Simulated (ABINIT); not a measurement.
# Ca2Sn (Fm-3m): G0W0 with ABINIT, start to end, part 2 of 2

Aim: the G0W0 gap of Ca2Sn (Fm-3m) on PBEsol, step by step.

ABINIT 10.8.3; PBEsol and many-body steps on it, plane waves. Known limits of the many-body steps: not at the basis limit; mesh may overstate the screening; no spin-orbit coupling; coarse k mesh.

So far. Step 2 (Ground state): The gap is indirect, with the least direct gap 0.06 eV higher. Step 3 (Empty states on the mesh, 2×2×2 mesh, 71 bands): On this mesh the gap is 0.634 eV.

## 4. Screening, 2×2×2 mesh, 65 bands, screening to 87.1 eV

The RPA dielectric matrix is built and inverted for each q.

This step: RPA screening on PBEsol, plane waves, norm-conserving pseudopotentials.

Input file run.abi:

```
acell 3*1.0 Angstrom
rprim 
  0.000000000000 3.780530860000 3.780530860000
  3.780530860000 0.000000000000 3.780530860000
  3.780530860000 3.780530860000 -0.000000000000
ntypat 2
znucl 20 50
natom 3
typat 1 1 2
xred 
  0.750000000000 0.750000000000 0.750000000000
  0.250000000000 0.250000000000 0.250000000000
  0.000000000000 0.000000000000 0.000000000000
pp_dirpath "pseudos"
pseudos "Ca.upf, Sn.upf"
ecut 38
ngkpt 2 2 2
nshiftk 1
shiftk 0 0 0
kptopt 1
chksymbreak 0
istwfk *1
occopt 1
irdwfk 1
optdriver 3
nband 65
ecuteps 3.2
inclvkb 2
awtr 1
symchi 1
indata_prefix "in"
outdata_prefix "out"
tmpdata_prefix "tmp"
```

The run is started by

```console
$ OMP_NUM_THREADS=1 mpirun -n 4 abinit run.abi > log
```

Numbers of over 12 decimals in the logs are rounded to 6 here.

Output:

```text
.Version 10.8.3 of ABINIT. v10.8.2 released Aug 2026.

 Symmetries : space group Fm -3 m (#225); Bravais cF (face-center cubic)
[... echo of the input left out ...]
== DATASET  1 ==================================================================
-   mpi_nproc: 4, omp_nthreads: 1 (-1 if OMP is not activated)

--- !DatasetInfo
iteration_state: {dtset: 1, }
dimensions: {natom: 3, nkpt: 3, mband: 65, nsppol: 1, nspinor: 1, nspden: 1, mpw: 8192, }
cutoff_energies: {ecut:  38.0, pawecutdg:  -1.0, }
electrons: {nelect:   4.20000000E+01, charge:   0.00000000E+00, occopt:   1.00000000E+00, tsmear:   1.00000000E-02, }

 SCREENING: Calculation of the susceptibility and dielectric matrices

 Based on a program developped by R.W. Godby, V. Olevano, G. Onida, and L. Reining.
 Incorporated in ABINIT by V. Olevano, G.-M. Rignanese, and M. Torrent.
.Using double precision arithmetic ; gwpc =  8

[... cell and pseudopotentials left out ...]
--------------------------------------------------------------------------------

 ==== K-mesh for the wavefunctions ====
 Number of points in the irreducible wedge :     3
[... list of points left out ...]
 Together with 48 symmetry operations and time-reversal symmetry
 yields     8 points in the full Brillouin Zone.

 ==== Q-mesh for the screening function ====
 Number of points in the irreducible wedge :     3
[... list of points left out ...]
 Together with 48 symmetry operations and time-reversal symmetry
 yields     8 points in the full Brillouin Zone.

 setmesh: FFT mesh size selected  =    40x   40x   40
          total number of points  =        64000

 vcoul_init : cutoff-mode = AUXILIARY_FUNCTION
 q-points for optical limit:   1
     1)      0.000010    0.000020    0.000030

- screening: taking advantage of time-reversal symmetry
- Maximum band index for partially occupied states nbvw = 21
- Remaining bands to be divided among processors   nbcw = 44
- Number of bands treated by each node ~11

 Number of electrons calculated from density =   42.0000; Expected =   42.0000
 average of density, n =  0.057592
 r_s =    1.6064
 omega_plasma =   23.1493 [eV]

 calculating chi0 at frequencies [eV] :
  1    0.000000E+00    0.000000E+00
  2    0.000000E+00    2.314929E+01

--------------------------------------------------------------------------------
  q-point number  1        q = ( 0.000000, 0.000000, 0.000000) [r.l.u.]
--------------------------------------------------------------------------------
[... chi0 elements left out ...]
 For q-point:  0.000010 0.000020 0.000030
  dielectric constant =  46.0519
  dielectric constant without local fields =  59.5030

  Average fulfillment of the sum rule on Im[epsilon] for q-point    1 :     35.54  [%]
[... wings left out ...]
  q-point number  2        q = ( 0.500000, 0.000000, 0.000000) [r.l.u.]
--------------------------------------------------------------------------------
[... chi0 elements left out ...]
  Average fulfillment of the sum rule on Im[epsilon] for q-point    2 :     41.00  [%]

 [... 1 further q-points ...]
```

It took 24 s on 4 MPI ranks of AMD EPYC 7571, shared host; peak memory 0.92 GiB; 95 s of CPU time.

Numbers from this step:

* ε∞ with local fields, on this mesh, along the program's q direction: 46.05
* the same without local fields: 59.50
* plasma frequency: 23.15 eV
* plane waves in the screening matrix: 181

Local fields lower ε∞ by 23 %. On a Γ-centred mesh this coarse the value itself is usually too large, while a short band sum pulls it down.

## 5. Self-energy, 2×2×2 mesh, 65 bands, screening to 87.1 eV

The self-energy is evaluated for the states that the input lists, and the levels follow from it, in one-shot runs by the linearised quasiparticle equation.

This step: G0W0 on PBEsol, plane waves, norm-conserving pseudopotentials.

Changes to run.abi since step 4:

```diff
@@ -24,8 +24,19 @@
 irdwfk 1
-optdriver 3
+optdriver 4
 nband 65
+gwcalctyp 0
+ecutsigx 38
+symsigma 1
+nkptgw 3
+kptgw 
+  0.5000000000 0.0000000000 0.0000000000
+  0.5000000000 0.5000000000 0.0000000000
+  0.0000000000 0.0000000000 0.0000000000
+bdgw 
+  20 23
+  20 23
+  19 24
 ecuteps 3.2
-inclvkb 2
-awtr 1
-symchi 1
+irdscr 1
+ppmodel 1
 indata_prefix "in"
```

Output:

```text
.Version 10.8.3 of ABINIT. v10.8.2 released Aug 2026.

 Symmetries : space group Fm -3 m (#225); Bravais cF (face-center cubic)
[... echo of the input left out ...]
== DATASET  1 ==================================================================
-   mpi_nproc: 4, omp_nthreads: 1 (-1 if OMP is not activated)

--- !DatasetInfo
iteration_state: {dtset: 1, }
dimensions: {natom: 3, nkpt: 3, mband: 65, nsppol: 1, nspinor: 1, nspden: 1, mpw: 8192, }
cutoff_energies: {ecut:  38.0, pawecutdg:  -1.0, }
electrons: {nelect:   4.20000000E+01, charge:   0.00000000E+00, occopt:   1.00000000E+00, tsmear:   1.00000000E-02, }

 SIGMA: Calculation of the GW corrections

 Based on a program developped by R.W. Godby, V. Olevano, G. Onida, and L. Reining.
 Incorporated in ABINIT by V. Olevano, G.-M. Rignanese, and M. Torrent.
.Using double precision arithmetic ; gwpc =  8

[... cell and pseudopotentials left out ...]
--------------------------------------------------------------------------------

 ==== K-mesh for the wavefunctions ====
 Number of points in the irreducible wedge :     3
[... list of points left out ...]
 Together with 48 symmetry operations and time-reversal symmetry
 yields     8 points in the full Brillouin Zone.

 ==== Q-mesh for screening function ====
 Number of points in the irreducible wedge :     3
[... list of points left out ...]
 Together with 48 symmetry operations and time-reversal symmetry
 yields     8 points in the full Brillouin Zone.

 vcoul_init : cutoff-mode = AUXILIARY_FUNCTION
 q-points for optical limit:   1
     1)      0.000010    0.000020    0.000030
 setmesh: FFT mesh size selected  =    60x   60x   60
          total number of points  =       216000

 Number of electrons calculated from density =   42.0000; Expected =   42.0000
 average of density, n =  0.057592
 r_s =    1.6064
 omega_plasma =   23.1493 [eV]

 === KS Band Gaps ===
  >>>> For spin  1
   Minimum direct gap =   0.6975 [eV], located at k-point      :   0.5000  0.5000  0.0000
   Fundamental gap    =   0.6338 [eV], Top of valence bands at :   0.5000  0.0000  0.0000
                                       Bottom of conduction at :   0.5000  0.5000  0.0000
 SIGMA fundamental parameters:
 PLASMON POLE MODEL  1
 number of plane-waves for SigmaX                 8099
 number of plane-waves for SigmaC and W            181
 number of plane-waves for wavefunctions          8099
 number of bands                                    65
 number of independent spin polarizations            1
 number of spinorial components                      1
 number of k-points in IBZ                           3
 number of q-points in IBZ                           3
 number of symmetry operations                      48
 number of k-points in BZ                            8
 number of q-points in BZ                            8
 number of frequencies for dSigma/dE                 9
 frequency step for dSigma/dE [eV]                0.25
 number of omega for Sigma on real axis              0
 max omega for Sigma on real axis  [eV]           0.00
 zcut for avoiding poles [eV]                     0.10

 EPSILON^-1 parameters (SCR file):
 dimension of the eps^-1 matrix on file            181
 dimension of the eps^-1 matrix used               181
 number of plane-waves for wavefunctions          8099
 number of bands                                    65
 number of q-points in IBZ                           3
 number of frequencies                               2
 number of real frequencies                          1
 number of imag frequencies                          1

 matrix elements of self-energy operator (all in [eV])

 Perturbative Calculation

--- !SelfEnergy_ee
iteration_state: {dtset: 1, }
kpoint     : [   0.500,    0.000,    0.000, ]
spin       : 1
KS_gap     :    2.302
QP_gap     :    2.991
Delta_QP_KS:    0.689
data: !SigmaeeData |
     Band     E0 <VxcDFT>   SigX SigC(E0)      Z dSigC/dE  Sig(E)    E-E0       E
       20   4.113 -10.707 -11.568   1.317   0.773  -0.293 -10.354   0.352   4.465
       21   4.113 -10.707 -11.568   1.317   0.773  -0.293 -10.354   0.352   4.465
       22   6.415 -10.313  -5.051  -3.912   0.772  -0.296  -9.272   1.042   7.456
       23   6.415 -10.313  -5.051  -3.912   0.772  -0.296  -9.272   1.042   7.456

--- !SelfEnergy_ee
iteration_state: {dtset: 1, }
kpoint     : [   0.500,    0.500,    0.000, ]
spin       : 1
KS_gap     :    0.698
QP_gap     :    1.043
Delta_QP_KS:    0.346
data: !SigmaeeData |
     Band     E0 <VxcDFT>   SigX SigC(E0)      Z dSigC/dE  Sig(E)    E-E0       E
       20   4.049 -10.167 -11.442   1.459   0.774  -0.292 -10.025   0.143   4.192
       21   4.049 -10.167 -11.442   1.459   0.774  -0.292 -10.025   0.143   4.192
       22   4.747  -7.754  -3.781  -3.351   0.785  -0.274  -7.266   0.488   5.235
       23   5.630 -10.064  -5.122  -3.724   0.775  -0.290  -9.120   0.944   6.575

--- !SelfEnergy_ee
iteration_state: {dtset: 1, }
kpoint     : [   0.000,    0.000,    0.000, ]
spin       : 1
KS_gap     :    1.834
QP_gap     :    2.105
Delta_QP_KS:    0.271
data: !SigmaeeData |
     Band     E0 <VxcDFT>   SigX SigC(E0)      Z dSigC/dE  Sig(E)    E-E0       E
       19   3.907 -10.619 -11.296   1.208   0.772  -0.295 -10.209   0.410   4.316
       20   3.907 -10.619 -11.296   1.208   0.772  -0.295 -10.209   0.410   4.316
       21   3.907 -10.619 -11.296   1.208   0.772  -0.295 -10.209   0.410   4.316
       22   5.741  -8.883  -4.647  -3.373   0.788  -0.269  -8.203   0.681   6.421
       23   6.003 -11.438  -5.694  -4.003   0.769  -0.301 -10.100   1.338   7.341
       24   6.003 -11.438  -5.694  -4.003   0.769  -0.301 -10.100   1.338   7.341

 New Fermi energy :        1.782379E-01 Ha ,    4.850100E+00 eV

 === QP Band Gaps ===
  >>>> For spin  1
   Minimum direct gap =   1.0430 [eV], located at k-point      :   0.5000  0.5000  0.0000
   Fundamental gap    =   0.7695 [eV], Top of valence bands at :   0.5000  0.0000  0.0000
                                       Bottom of conduction at :   0.5000  0.5000  0.0000

== END DATASET(S) ==============================================================
================================================================================

 -outvars: echo values of variables after computation  --------
           etotal      0.0000000000E+00
            nband          65
             nkpt           3
          spgroup         225
 [... the other variables as echoed above ...]

 Calculation completed.
```

Run time: 19 s. Hardware: 4 MPI ranks; peak memory 1.2 GiB.

Numbers from this step:

```yaml
g0w0_gap_on_the_points_computed: 0.7700 eV
starting_gap_on_the_mesh: 0.6338 eV
k_of_the_valence_top: 0.5, 0, 0
k_of_the_conduction_bottom: 0.5, 0.5, 0
z_at_the_valence_top: 0.773
z_at_the_conduction_bottom: 0.785
least_direct_g0w0_gap_on_the_computed_points: 1.043 eV
```

The gap on the mesh goes from 0.63 eV to 0.77 eV, a correction of +0.14 eV.

Limits: finite bands, cutoff and mesh; no spin-orbit coupling; coarse k mesh. v1 is the top filled band, c1 the lowest empty one. The levels before and after the correction (eV, zero at the valence-band top of each column):

```csv
,conduction bottom,valence top
Kohn-Sham,0.63,0.00
G0W0,0.77,0.00
```

```
                       level  energy (eV)
Kohn-Sham    (0.5 0 0) v2-v1        0.000
Kohn-Sham    (0.5 0 0) c1-c2        2.302
Kohn-Sham  (0.5 0.5 0) v2-v1       -0.064
Kohn-Sham     (0.5 0.5 0) c1        0.634
Kohn-Sham     (0.5 0.5 0) c2        1.518
     G0W0    (0.5 0 0) v2-v1        0.000
     G0W0    (0.5 0 0) c1-c2        2.991
     G0W0  (0.5 0.5 0) v2-v1       -0.273
     G0W0     (0.5 0.5 0) c1        0.770
     G0W0     (0.5 0.5 0) c2        2.110
```

## 6. Where the time went

Times are wall times on 4 MPI ranks of AMD EPYC 7571, shared host, good to a factor of about two.

```csv
step,time,share,memory (GiB)
ground state,1.7 min,52 %,0.57
empty states on the mesh,53 s,27 %,0.38
screening,24 s,12 %,0.92
self-energy,19 s,9 %,1.2
```

## 7. Summary of results

```yaml
pbesol_gap: 0.63 eV, indirect
g0w0_gap_on_the_mesh: 0.77 eV
gw_settings: 2×2×2 mesh, 65 bands, screening to 87.1 eV, Godby-Needs plasmon pole
known_limits: not at the basis limit; mesh may overstate the screening; no spin-orbit coupling; coarse k mesh
```

What this shows: G0W0 moves the gap on the mesh from 0.63 eV to 0.77 eV (+0.14 eV), with Z of 0.77 and 0.79 at the edges. Local fields lower the RPA ε∞ on this mesh from 59.50 to 46.05; a Γ-centred mesh this coarse tends to raise both, most where the direct gap is narrow, while a short band sum lowers them. The dearest step here is «ground state». Bands and cutoff are finite, so the gap is not at the basis limit. The miss can reach some tenths of an eV and take either sign; the mesh is an error of its own. The 2×2×2 mesh is coarse for this cell, which bears on the long-range parts of exchange and screening. The RPA ε∞ on this mesh reaches over 25; with a narrow direct gap a coarse mesh can overstate it, and the correction is then too small. The many-body steps are scalar-relativistic: spin-orbit coupling is not in them.

[Paths, hosts, dates, memory and timing lines, banners, echoed tables and standing remarks are left out of the program output.]

[Logs are printed without paths, hosts, clocks, repeated set-up lines and the standing remarks that a program may print on its own settings, such as how far it seeks lower states.]

[Runs of the session that timed out or met a known fault of the program may be left out.]

[Hosts, paths, dates, database ids (printed as entryN), source tags and the programs' standing remarks are cut or masked in the printed files.]

[G0W0 gaps are taken among the corrected bands and points alone; a level outside them can change the order at an edge.]

[Where the unnamed code stands beside ABINIT at settings called matched, ABINIT's density can come from a denser mesh and the files from another edition; pairs whose starting gaps differed by over 0.03 eV were left out, so agreement reads better than it is.]
